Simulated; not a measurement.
# VS2: parallel and opposed starts

Wanted: the moments of VS2 and the energy of each order that was tried.

Calculated with an electronic-structure code; PBEsol with U = 3.2 eV on V d; plane-wave spin-polarised DFT, collinear, PAW, self-consistent single point; PAW set soft_1.

### Step 1. Set-up

It takes space group R-3m (No. 166, trigonal). The conventional cell has a = 3.269 Å, b = 3.269 Å, c = 18.424 Å, α = 90.00°, β = 90.00°, γ = 120.00°. Nearest to V lie 6 S at 2.36 Å. S has 3 V at 2.36 Å nearest. Farther neighbours and most contacts between anions are not listed.

### Step 2. Run 1 (ferro +)

The first start has every moment pointing the same way.

Contents of input.yaml:

```yaml
crystal:
  lattice:
    - [1.6342749416, 0.9435490774, 6.1413421183]
    - [-1.6342749416, 0.9435490774, 6.1413421183]
    - [0.0, -1.8870981549, 6.1413421183]
  atoms:
    - { symbol: V, position: [0.0, 0.0, 0.0], spin: 2.0 }
    - { symbol: S, position: [0.74390663, 0.74390663, 0.74390663] }
    - { symbol: S, position: [0.25609337, 0.25609337, 0.25609337] }
magnetization:
  spin_polarized: true
kpoints:
  mp_grid: { grid: [10, 10, 10] }
hamiltonian:
  xc: pbesol
  hubbard:
    sites: [{ species: V, l: d, u_eff: 3.2 }]
    projectors: ortho-atomic
  pseudopotentials: { kind: paw, paw: { folder: soft_1 }, xc_functional: pbe }
scf:
  occupations: { method: fermi_dirac, width: 0.05 }
checkpoint:
  write: ground.run
  compress: false
  write_wavefunctions: false
  write_every: 100000
```

Run with:

```sh
$ dft run input.yaml --threads 4 --pin off --max-ram 8192MiB --backend cpu --events-out ev --progress --plain --runs-dir out
```

Numbers of over 12 decimals in the logs are rounded to 6 here.

Log:

```text
basis.fft_grid_basis auto: the FFT boxes are laid along the combinations [[1, 0, -1], [0, 1, -1], [0, 0, 1]] of the cell's own vectors, 3.269, 3.269 and 6.425 Å long. The dense box has 24×24×45 points. Along the cell's own vectors, as sized, it would have 45×45×45, 3.52 times as many. Of the 12 symmetry operations that the crystal satisfies within crystal.symmetry.tolerance (time reversal apart; of a slab, those that [...]
Engine: dft, x86_64-unknown-linux-gnu
Pseudopotentials: kind: paw
Pseudopotential: V, paw, valence charge 13, recommended cutoff 420 eV (normal), soft_1/V.paw
Pseudopotential: S, paw, valence charge 6, recommended cutoff 420 eV (normal), soft_1/S.paw
Functional definition: PBEsol
  exchange = pbesol_x
  correlation = pbesol_c
Crystal: 3 atoms, lattice volume = 56.820 Å³
Basis set: ecut = 420 eV, 1113 PW (Γ), FFT grids on a1−a3, a2−a3, a3
Bands: 18, of which v1, the nominal top of the filled ones, is band 13 counted from 1 (12 counted from 0)
Symmetry: 12 space group operations
Space group: R-3m (ITA 166), of the structure as read, at distance tolerance 3.8e-5 Å
Magnetic group: BNS 166.97 (UNI 1327), of the structure as read, at distance tolerance 3.8e-5 Å
k-points: 116 of 1000
Non-local potential: V, projectors of the file, l = 0: 3, l = 1: 2, l = 2: 3, l = 3: 1
Non-local potential: S, projectors of the file, l = 0: 2, l = 1: 2, l = 2: 1
PAW form: soft (Blöchl's): semilocal exchange-correlation on the pseudo side does not see the compensation charge
PAW frozen core: V, regenerated for the run's functional, and the local potential with it (the file was generated under x = pbe(κ = 0.804, μ = 0.219515), c = pbe(β = 0.066725))
PAW frozen core: S, regenerated for the run's functional, and the local potential with it (the file was generated under x = pbe(κ = 0.804, μ = 0.219515), c = pbe(β = 0.066725))
PAW one-centre angular grid: V, 590 points (default); XC on 64 Gauss nodes
PAW one-centre angular grid: S, 110 points (default); XC on 64 Gauss nodes
Initial density: superposition of atomic densities (chi_scale 0.1, normalization cell, long waves kept (reshape's long-wave potential 0.06 eV rms))
Starting moments: Σ|m| = 2 μB on 1 of 3 sites
Initial wavefunctions: pseudopotential atomic-orbital guess
Functional: x = pbesol(κ = 0.804, μ = 0.123457), c = pbesol(β = 0.046)
SCF iter   1: F=—  HF=-4654.682530 eV  |F-HF|=—  |Δ(HF+E_count)|=         —  Δρ=3.32e-2 (↑3.32e-2 ↓3.05e-2)  dr2=2.40e0  dr2_m=3.31e-1  M=1.139 μB ∫|m|=2.100 μB  β_m=0.30  ethr=3.10e-3  ⟨swp⟩=6.3  Hψ=23576  notcnv=0
preconditioner: auto → Kerker (q_TF=auto, 2.379 Å⁻¹)  [metal: Δε(μ)=0.065 eV  Ē_g=8.460 eV  σ=0.050 eV  W_gap=0.30  n_scr=16 (ndim 8)  ℏωp=20.3 eV  f_vac=0.013  D(μ)=1.11/eV (n_scr^D=2)]
spin=Collinear: Kerker preconditioning applied to the charge; magnetization (m = ρ↑ − ρ↓) channel mixes plain (no charge-response kernel on spin).
SCF iter   2: F=—  HF=-4654.641684 eV  |F-HF|=—  |Δ(HF+E_count)|=   4.08e-2  Δρ=2.41e-2 (↑2.21e-2 ↓2.41e-2)  dr2=1.89e0  dr2_m=1.60e-1  M=1.146 μB ∫|m|=2.146 μB  β_m=0.30  ethr=3.10e-3  ⟨swp⟩=2.0  Hψ=6905  notcnv=0  defer=19
SCF iter   3: F=—  HF=-4654.352489 eV  |F-HF|=—  |Δ(HF+E_count)|=   2.89e-1  Δρ=2.26e-2 (↑2.26e-2 ↓1.41e-2)  dr2=2.51e-1  dr2_m=1.43e-1  M=1.046 μB ∫|m|=2.056 μB  β_m=0.30  ethr=3.10e-3  ⟨swp⟩=3.0  Hψ=7592  notcnv=0  defer=19
SCF iter   4: F=—  HF=-4654.375935 eV  |F-HF|=—  |Δ(HF+E_count)|=   2.34e-2  Δρ=1.27e-2 (↑1.27e-2 ↓1.13e-2)  dr2=8.93e-2  dr2_m=6.19e-2  M=1.061 μB ∫|m|=2.100 μB  β_m=0.30  ethr=1.00e-3  ⟨swp⟩=2.1  Hψ=6879  notcnv=0  defer=116
SCF iter   5: F=—  HF=-4654.412671 eV  |F-HF|=—  |Δ(HF+E_count)|=   3.67e-2  Δρ=1.02e-2 (↑7.14e-3 ↓1.02e-2)  dr2=2.25e-1  dr2_m=1.88e-2  M=1.118 μB ∫|m|=2.168 μB  β_m=1.00  ethr=3.57e-4  ⟨swp⟩=2.6  Hψ=7152  notcnv=0  defer=116
SCF iter   6: F=—  HF=-4654.423857 eV  |F-HF|=—  |Δ(HF+E_count)|=   1.12e-2  Δρ=3.04e-3 (↑3.04e-3 ↓2.59e-3)  dr2=7.19e-3  dr2_m=2.88e-3  M=1.055 μB ∫|m|=2.162 μB  β_m=0.30  ethr=3.57e-4  ⟨swp⟩=2.8  Hψ=7116  notcnv=0  defer=116
SCF iter   7: F=—  HF=-4654.432267 eV  |F-HF|=—  |Δ(HF+E_count)|=   8.41e-3  Δρ=2.55e-3 (↑2.18e-3 ↓2.55e-3)  dr2=4.37e-3  dr2_m=2.05e-3  M=1.054 μB ∫|m|=2.156 μB  β_m=0.30  ethr=2.87e-5  ⟨swp⟩=2.1  Hψ=6885  notcnv=0  defer=116
Mixer restart at iter 7: flushing history
spin-set hold released at iteration 7 (site moments contracting): the magnetisation degrees of freedom join the quasi-Newton model from the next iteration; the mixer history was flushed
SCF iter   8: F=—  HF=-4654.437959 eV  |F-HF|=—  |Δ(HF+E_count)|=   5.69e-3  Δρ=2.75e-3 (↑2.75e-3 ↓1.96e-3)  dr2=1.75e-3  dr2_m=2.40e-3  M=1.048 μB ∫|m|=2.137 μB  β_m=0.65  ethr=1.75e-5  ⟨swp⟩=1.1  Hψ=4292  notcnv=0  defer=116
SCF iter   9: F=—  HF=-4654.449828 eV  |F-HF|=—  |Δ(HF+E_count)|=   1.19e-2  Δρ=2.35e-3 (↑2.35e-3 ↓1.91e-3)  dr2=5.25e-3  dr2_m=1.17e-3  M=1.046 μB ∫|m|=2.110 μB  β_m=0.76  ethr=7.00e-6  ⟨swp⟩=2.4  Hψ=7864  notcnv=0  defer=116
[...]
SCF 1 converged in 24 iterations: F = -4654.493112 eV  dr2 = 3.13e-10
  greatest PAW one-centre occupation: 1.000 electrons in one spin orbital (limit 2), on the V atom at site 0 (counted from 0), in its partial waves of l = 0
Initial density: read from a saved state, or passed on in memory by an earlier SCF of this step, an earlier step, the calling program or the single point that the run made first
Starting moments: Σ|m| = 2 μB on 1 of 3 sites; this step starts from the density that it was given
[...]
preconditioner: auto → Kerker (q_TF=auto, 2.379 Å⁻¹)  [metal: Δε(μ)=0.106 eV  Ē_g=8.429 eV  σ=0.050 eV  W_gap=0.47  n_scr=16 (ndim 8)  ℏωp=20.3 eV  f_vac=0.035  D(μ)=0.13/eV (n_scr^D=0)]
spin=Collinear: Kerker preconditioning applied to the charge; magnetization (m = ρ↑ − ρ↓) channel mixes plain (no charge-response kernel on spin).
SCF iter   2: F=—  HF=-4654.472367 eV  |F-HF|=—  |Δ(HF+E_count)|=         —  Δρ=2.96e-3 (↑2.96e-3 ↓1.93e-3)  dr2=6.52e-3  dr2_m=1.81e-3  M=1.012 μB ∫|m|=1.571 μB  ethr=4.00e-6  ⟨swp⟩=1.1  Hψ=25660  notcnv=0
SCF iter   3: F=—  HF=-4654.493101 eV  |F-HF|=—  |Δ(HF+E_count)|=   2.07e-2  Δρ=2.28e-4 (↑2.28e-4 ↓9.36e-5)  dr2=5.52e-5  dr2_m=6.59e-6  M=1.026 μB ∫|m|=1.825 μB  ethr=4.00e-6  ⟨swp⟩=1.0  Hψ=11092  notcnv=0
SCF iter   4: F=—  HF=-4654.493112 eV  |F-HF|=—  |Δ(HF+E_count)|=   1.06e-5  Δρ=1.30e-5 (↑1.30e-5 ↓6.24e-6)  dr2=1.17e-7  dr2_m=2.18e-8  M=1.026 μB ∫|m|=1.818 μB  ethr=2.21e-7  ⟨swp⟩=1.2  Hψ=9815  notcnv=0
SCF iter   5: F=-4654.493112 eV  HF=-4654.493112 eV  |F-HF|=2.59e-9  |Δ(HF+E_count)|=   1.50e-7  Δρ=1.42e-6 (↑1.42e-6 ↓1.27e-6)  dr2=2.89e-9  dr2_m=1.18e-10  M=1.026 μB ∫|m|=1.817 μB  ethr=4.00e-10  ⟨swp⟩=1.2  Hψ=12800  notcnv=0
SCF iter   6: F=-4654.493112 eV  HF=-4654.493112 eV  |F-HF|=2.61e-9  |Δ(HF+E_count)|=  1.36e-10  Δρ=1.43e-6 (↑1.43e-6 ↓1.27e-6)  dr2=2.93e-9  dr2_m=1.19e-10  M=1.026 μB ∫|m|=1.817 μB  ethr=1.16e-11  ⟨swp⟩=1.0  Hψ=16154  notcnv=0
SCF 2 converged in 6 iterations: F = -4654.493112 eV  dr2 = 2.93e-9
an SCF from another whole filling of 1 corrected shell (1 electron), with the run's symmetry operations kept, reached no lower state that the run goes on to. This is no proof of a minimum. Whole fillings of corrected shells: 1 of 1 tried, 0 with no close
Symmetry: 4 space group operations
k-points: 282 of 1000
Initial wavefunctions: those read from a saved state, or passed on in memory by an earlier step or the calling program
iter 1 solved again at ethr=1.28e-12 eV; its pass at ethr=4.00e-6 eV (dr2=3.20e-10 eV) is discarded
SCF iter   1: F=—  HF=-4654.493112 eV  |F-HF|=—  |Δ(HF+E_count)|=         —  Δρ=8.87e-7 (↑8.87e-7 ↓3.66e-7)  dr2=3.18e-10  dr2_m=1.42e-10  M=1.026 μB ∫|m|=1.817 μB  ethr=1.28e-12  ⟨swp⟩=1.6  Hψ=67727  notcnv=0
preconditioner: auto → none  [insulator: Δε(μ)=0.334 eV  Ē_g=8.318 eV  σ=0.050 eV  W_gap=0.50  n_scr=16 (ndim 8)  ℏωp=20.3 eV  f_vac=0.035  D(μ)=0.34/eV (n_scr^D=2)  ε∞_Penn≈7.0]
SCF iter   2: F=—  HF=-4654.493108 eV  |F-HF|=—  |Δ(HF+E_count)|=   3.50e-6  Δρ=4.43e-5 (↑4.43e-5 ↓1.84e-5)  dr2=1.39e-6  dr2_m=1.32e-7  M=1.026 μB ∫|m|=1.818 μB  ethr=4.00e-6  ⟨swp⟩=1.0  Hψ=49545  notcnv=0
SCF iter   3: F=—  HF=-4654.493112 eV  |F-HF|=—  |Δ(HF+E_count)|=   3.50e-6  Δρ=9.66e-6 (↑9.66e-6 ↓5.28e-6)  dr2=1.92e-7  dr2_m=3.73e-9  M=1.026 μB ∫|m|=1.817 μB  ethr=1.10e-8  ⟨swp⟩=1.0  Hψ=22560  notcnv=0
SCF iter   4: F=-4654.493112 eV  HF=-4654.493112 eV  |F-HF|=2.21e-10  |Δ(HF+E_count)|=   1.38e-9  Δρ=3.56e-7 (↑3.56e-7 ↓1.99e-7)  dr2=3.33e-10  dr2_m=1.35e-11  M=1.026 μB ∫|m|=1.817 μB  ethr=4.00e-10  ⟨swp⟩=1.0  Hψ=22560  notcnv=0
an SCF along what the orbitals of the run's state read of its open shells (or to have them read: on a GPU, or by another smearing), with 8 of the crystal's symmetry operations given up (282 k-points in place of 116), reached no lower state that the run goes on to. This is no proof of a minimum
SCF converged after 24 iterations
Magnetization: 1.0264 μB (13.0132 up, 11.9868 down)
Absolute magnetization: 1.8172 μB (∫|ρ↑−ρ↓|, with the PAW one-centre terms)
Spin contamination: 0.1539 ħ² per cell (⟨S²⟩ above its minimum at these occupations)
Per-site moments (μB) at R_I (Å): [(1.187201, 0.974956), (-0.151639, 0.974956), (-0.151639, 0.974956)]
Free energy (F): -4654.493112 eV
Harris-Foulkes:  -4654.493112 eV  (|F-HF|=3.98e-10)
Internal energy: -4654.489535 eV  (E = F + TS)
E sigma→0 (E₀):  -4654.491323 eV
Entropy (-TS):   -0.003577 eV (-1.192 meV/atom)
Fermi energy:    7.822645 eV
--- Per-component energies (eV) ---
  E_band       = -258.850389
  E_kinetic    = 505.356201
  E_local      = -2316.618399  (includes V_loc(G=0)·N_el)
  E_nonlocal   = 150.743923
  E_hartree    = 970.464558
  E_xc         = -289.978183
  E_vxc        = -309.858604  (∫ρ·V_xc dr)
  E_hubbard    = 2.949975  (on-site DFT+U / exact-exchange correction)
  E_vhub       = 0.051334  (the Hubbard potential's part of the band-sum identity)
  E_paw        = -2282.615891  (= ΣΔE_a)
  E_vpaw       = -229.455143  (= ΣTr[D̂ρ^β])
  E_aug_tail   = 0.001036  (compensation charges beyond the density's cutoff)
  E_ewald      = -1395.066334
  E_core_change = 0.273578  (= ΣΔE_core)
  E_smearing   = -0.003577  (= −TS)
  E_closure    = -0.000000  (closes the sum)
  Σ components = -4654.493112   (vs F -4654.493112, Δ=0.00e0)
Occupation matrices written to <dir>
```

Run time: 34 s. Hardware: 4 threads of Intel Xeon Platinum 8375C at 2.90GHz (Ice Lake), shared host; peak memory 1.5 GiB.

The column dr2 measures how far the density is from self-consistency, as an energy; F and HF (Harris–Foulkes) agree once it is small.

Site moment by atom:

```
atom  site moment (μB)
  V1              1.19
  S2             -0.15
  S3             -0.15
```

The run ends ferromagnetic, with moments up to 1.19 μB.

### Step 3. Order 2, typed as antiferro q=(0,1/2,1/2) +−

Wavevectors q are in fractions of the reciprocal vectors of the first cell as typed.

Opposed moments come next; the k mesh has the same density, so that energies compare.

To compare like with like, the orbital state of the lowest run so far is carried over.

The cell is doubled to 6 atoms to hold this order.

Contents of input.yaml:

```yaml
crystal:
  lattice:
    - [1.6342749416, 0.9435490774, 6.1413421183]
    - [-3.2685498832, 1.8870981548, 12.2826842366]
    - [-1.6342749416, -0.9435490775, 12.2826842366]
  atoms:
    - { symbol: V, position: [0.0, 0.0, 0.0], spin: 2.0 }
    - { symbol: V, position: [0.0, 0.5, 0.0], spin: -2.0 }
    - { symbol: S, position: [0.74390663, 0.0, 0.74390663] }
    - { symbol: S, position: [0.74390663, 0.5, 0.74390663] }
    - { symbol: S, position: [0.25609337, 0.0, 0.25609337] }
    - { symbol: S, position: [0.25609337, 0.5, 0.25609337] }
magnetization:
  spin_polarized: true
kpoints:
  mp_grid: { grid: [10, 5, 10] }
hamiltonian:
  xc: pbesol
  hubbard:
    occupation_matrices:
      a0_more:
        matrix:
          - [0.8809, 0.0, 0.0, 0.0, 0.0]
          - [0.0, 0.4831, 0.0, 0.0, -0.0315]
          - [0.0, 0.0, 0.4831, -0.0315, 0.0]
          - [0.0, 0.0, -0.0315, 0.3572, 0.0]
          - [0.0, -0.0315, 0.0, 0.0, 0.3572]
      a0_less:
        matrix:
          - [0.0957, 0.0, 0.0, 0.0, 0.0]
          - [0.0, 0.2817, 0.0, 0.0, -0.1087]
          - [0.0, 0.0, 0.2817, -0.1087, 0.0]
          - [0.0, 0.0, -0.1087, 0.2173, 0.0]
          - [0.0, -0.1087, 0.0, 0.0, 0.2173]
    sites:
      - { site: 0, l: d, u_eff: 3.2, starting_ns: [{ spin: up, occupation_matrix: a0_more }, { spin: down, occupation_matrix: a0_less }] }
      - { site: 1, l: d, u_eff: 3.2, starting_ns: [{ spin: up, occupation_matrix: a0_less }, { spin: down, occupation_matrix: a0_more }] }
    projectors: ortho-atomic
  pseudopotentials: { kind: paw, paw: { folder: soft_1 }, xc_functional: pbe }
scf:
  occupations: { method: fermi_dirac, width: 0.05 }
  lower_state_search: "off"
checkpoint:
  write: ground.run
  compress: false
  write_wavefunctions: false
  write_every: 100000
output:
  write_density: true
  write_potential: true
  elf: true
  volumetric_format: npy
```

Log:

```text
[...]
Crystal: 6 atoms, lattice volume = 113.641 Å³
Basis set: ecut = 420 eV, 2211 PW (Γ)
Bands: 33, of which v1, the nominal top of the filled ones, is band 25 counted from 1 (24 counted from 0)
Symmetry: 4 space group operations
[...]
k-points: 156 of 500
[...]
Starting moments: Σ|m| = 4 μB on 2 of 6 sites
Starting magnetic order: antiferromagnet; a translation exchanges its spin sublattices: spin-degenerate at every k-point
[...]
SCF iter   1: F=—  HF=-9309.786470 eV  |F-HF|=—  |Δ(HF+E_count)|=         —  Δρ=3.85e-2 (↑3.85e-2 ↓3.85e-2)  dr2=5.40e0  dr2_m=9.64e-1  M=0.000 μB ∫|m|=3.250 μB  β_m=0.30  ethr=3.10e-3  ⟨swp⟩=8.3  Hψ=26339  notcnv=0  defer=2
[...]
SCF iter  19: F=-9308.893763 eV  HF=-9308.893763 eV  |F-HF|=1.27e-8  |Δ(HF+E_count)|=   2.70e-7  Δρ=2.32e-6 (↑2.32e-6 ↓2.32e-6)  dr2=2.23e-8  dr2_m=1.55e-9  M=0.000 μB ∫|m|=2.813 μB  ethr=1.97e-10  ⟨swp⟩=3.9  Hψ=13634  notcnv=0
SCF 1 converged in 19 iterations: F = -9308.893763 eV  dr2 = 2.23e-8
[...]
SCF converged after 19 iterations
Magnetization: 0.0000 μB (25.0000 up, 25.0000 down)
Absolute magnetization: 2.8118 μB (∫|ρ↑−ρ↓|, with the PAW one-centre terms)
[...]
Per-site moments (μB) at R_I (Å): [(1.077360, 0.974956), (-1.077360, 0.974956), (0.037605, 0.974956), (-0.037605, 0.974956), (0.037605, 0.974956), (-0.037605, 0.974956)]
Free energy (F): -9308.893763 eV
[...]
Internal energy: -9308.888850 eV  (E = F + TS)
E sigma→0 (E₀):  -9308.891306 eV
Entropy (-TS):   -0.004913 eV (-0.819 meV/atom)
Fermi energy:    7.661527 eV
[...]
--- Specified on-site occupations, and those of the state reported ---
  electrons in the specified blocks: 7.3104 specified, 7.2888 found
  site 1 (l=d) ↓: largest change of an orbital's occupation 0.1514; electrons 2.5615 specified, 2.4763 found; spectral distance 0.0997
  site 0 (l=d) ↑: largest change of an orbital's occupation 0.1514; electrons 2.5615 specified, 2.4763 found; spectral distance 0.0997
[...]
--- Band table (eV; the first three rows and the last of 312) ---
  k-point 0 ↑: bands = [... 21 lower, 6.3615, 6.9444, 7.2114, 7.8338, 8.0005, 8.0037, 8.6363, 9.0890, ... 4 higher]
  k-point 1 ↑: bands = [... 21 lower, 6.4016, 6.9062, 7.0988, 7.1869, 7.9054, 8.3046, 9.0351, 9.1253, ... 4 higher]
  k-point 2 ↑: bands = [... 21 lower, 5.6331, 6.4462, 6.7745, 6.9771, 8.0839, 8.4254, 9.1560, 9.4967, ... 4 higher]
  k-point 155 ↓: bands = [... 21 lower, 5.0646, 5.7301, 5.7694, 6.7334, 8.2106, 8.3380, 9.2630, 9.5188, ... 4 higher]
Occupation matrices written to <dir>
```

It took 14 s on 4 threads; peak memory 1.4 GiB.

Site moment by atom:

```csv
atom,site moment (μB)
V1,1.08
V2,-1.08
S3,0.04
S4,-0.04
S5,0.04
S6,-0.04
```

The run ends antiferromagnetic, with moments up to 1.08 μB, 15.4 meV an atom above the first run in free energy.

(Part 1 of 2 ends here.)

[Logs and program files are shortened in this print: banners, set-up blocks, solver, clock and traceback lines can be left out without a mark of their own.]

[Logs are printed without paths, hosts, clocks, repeated set-up lines and the standing remarks that a program may print on its own settings, such as how far it seeks lower states.]

[Hosts, paths, dates, database ids (printed as entryN), source tags and the programs' standing remarks are cut or masked in the printed files.]

[Where a cell is said to come from a database of computed structures, the database is the Materials Project.]
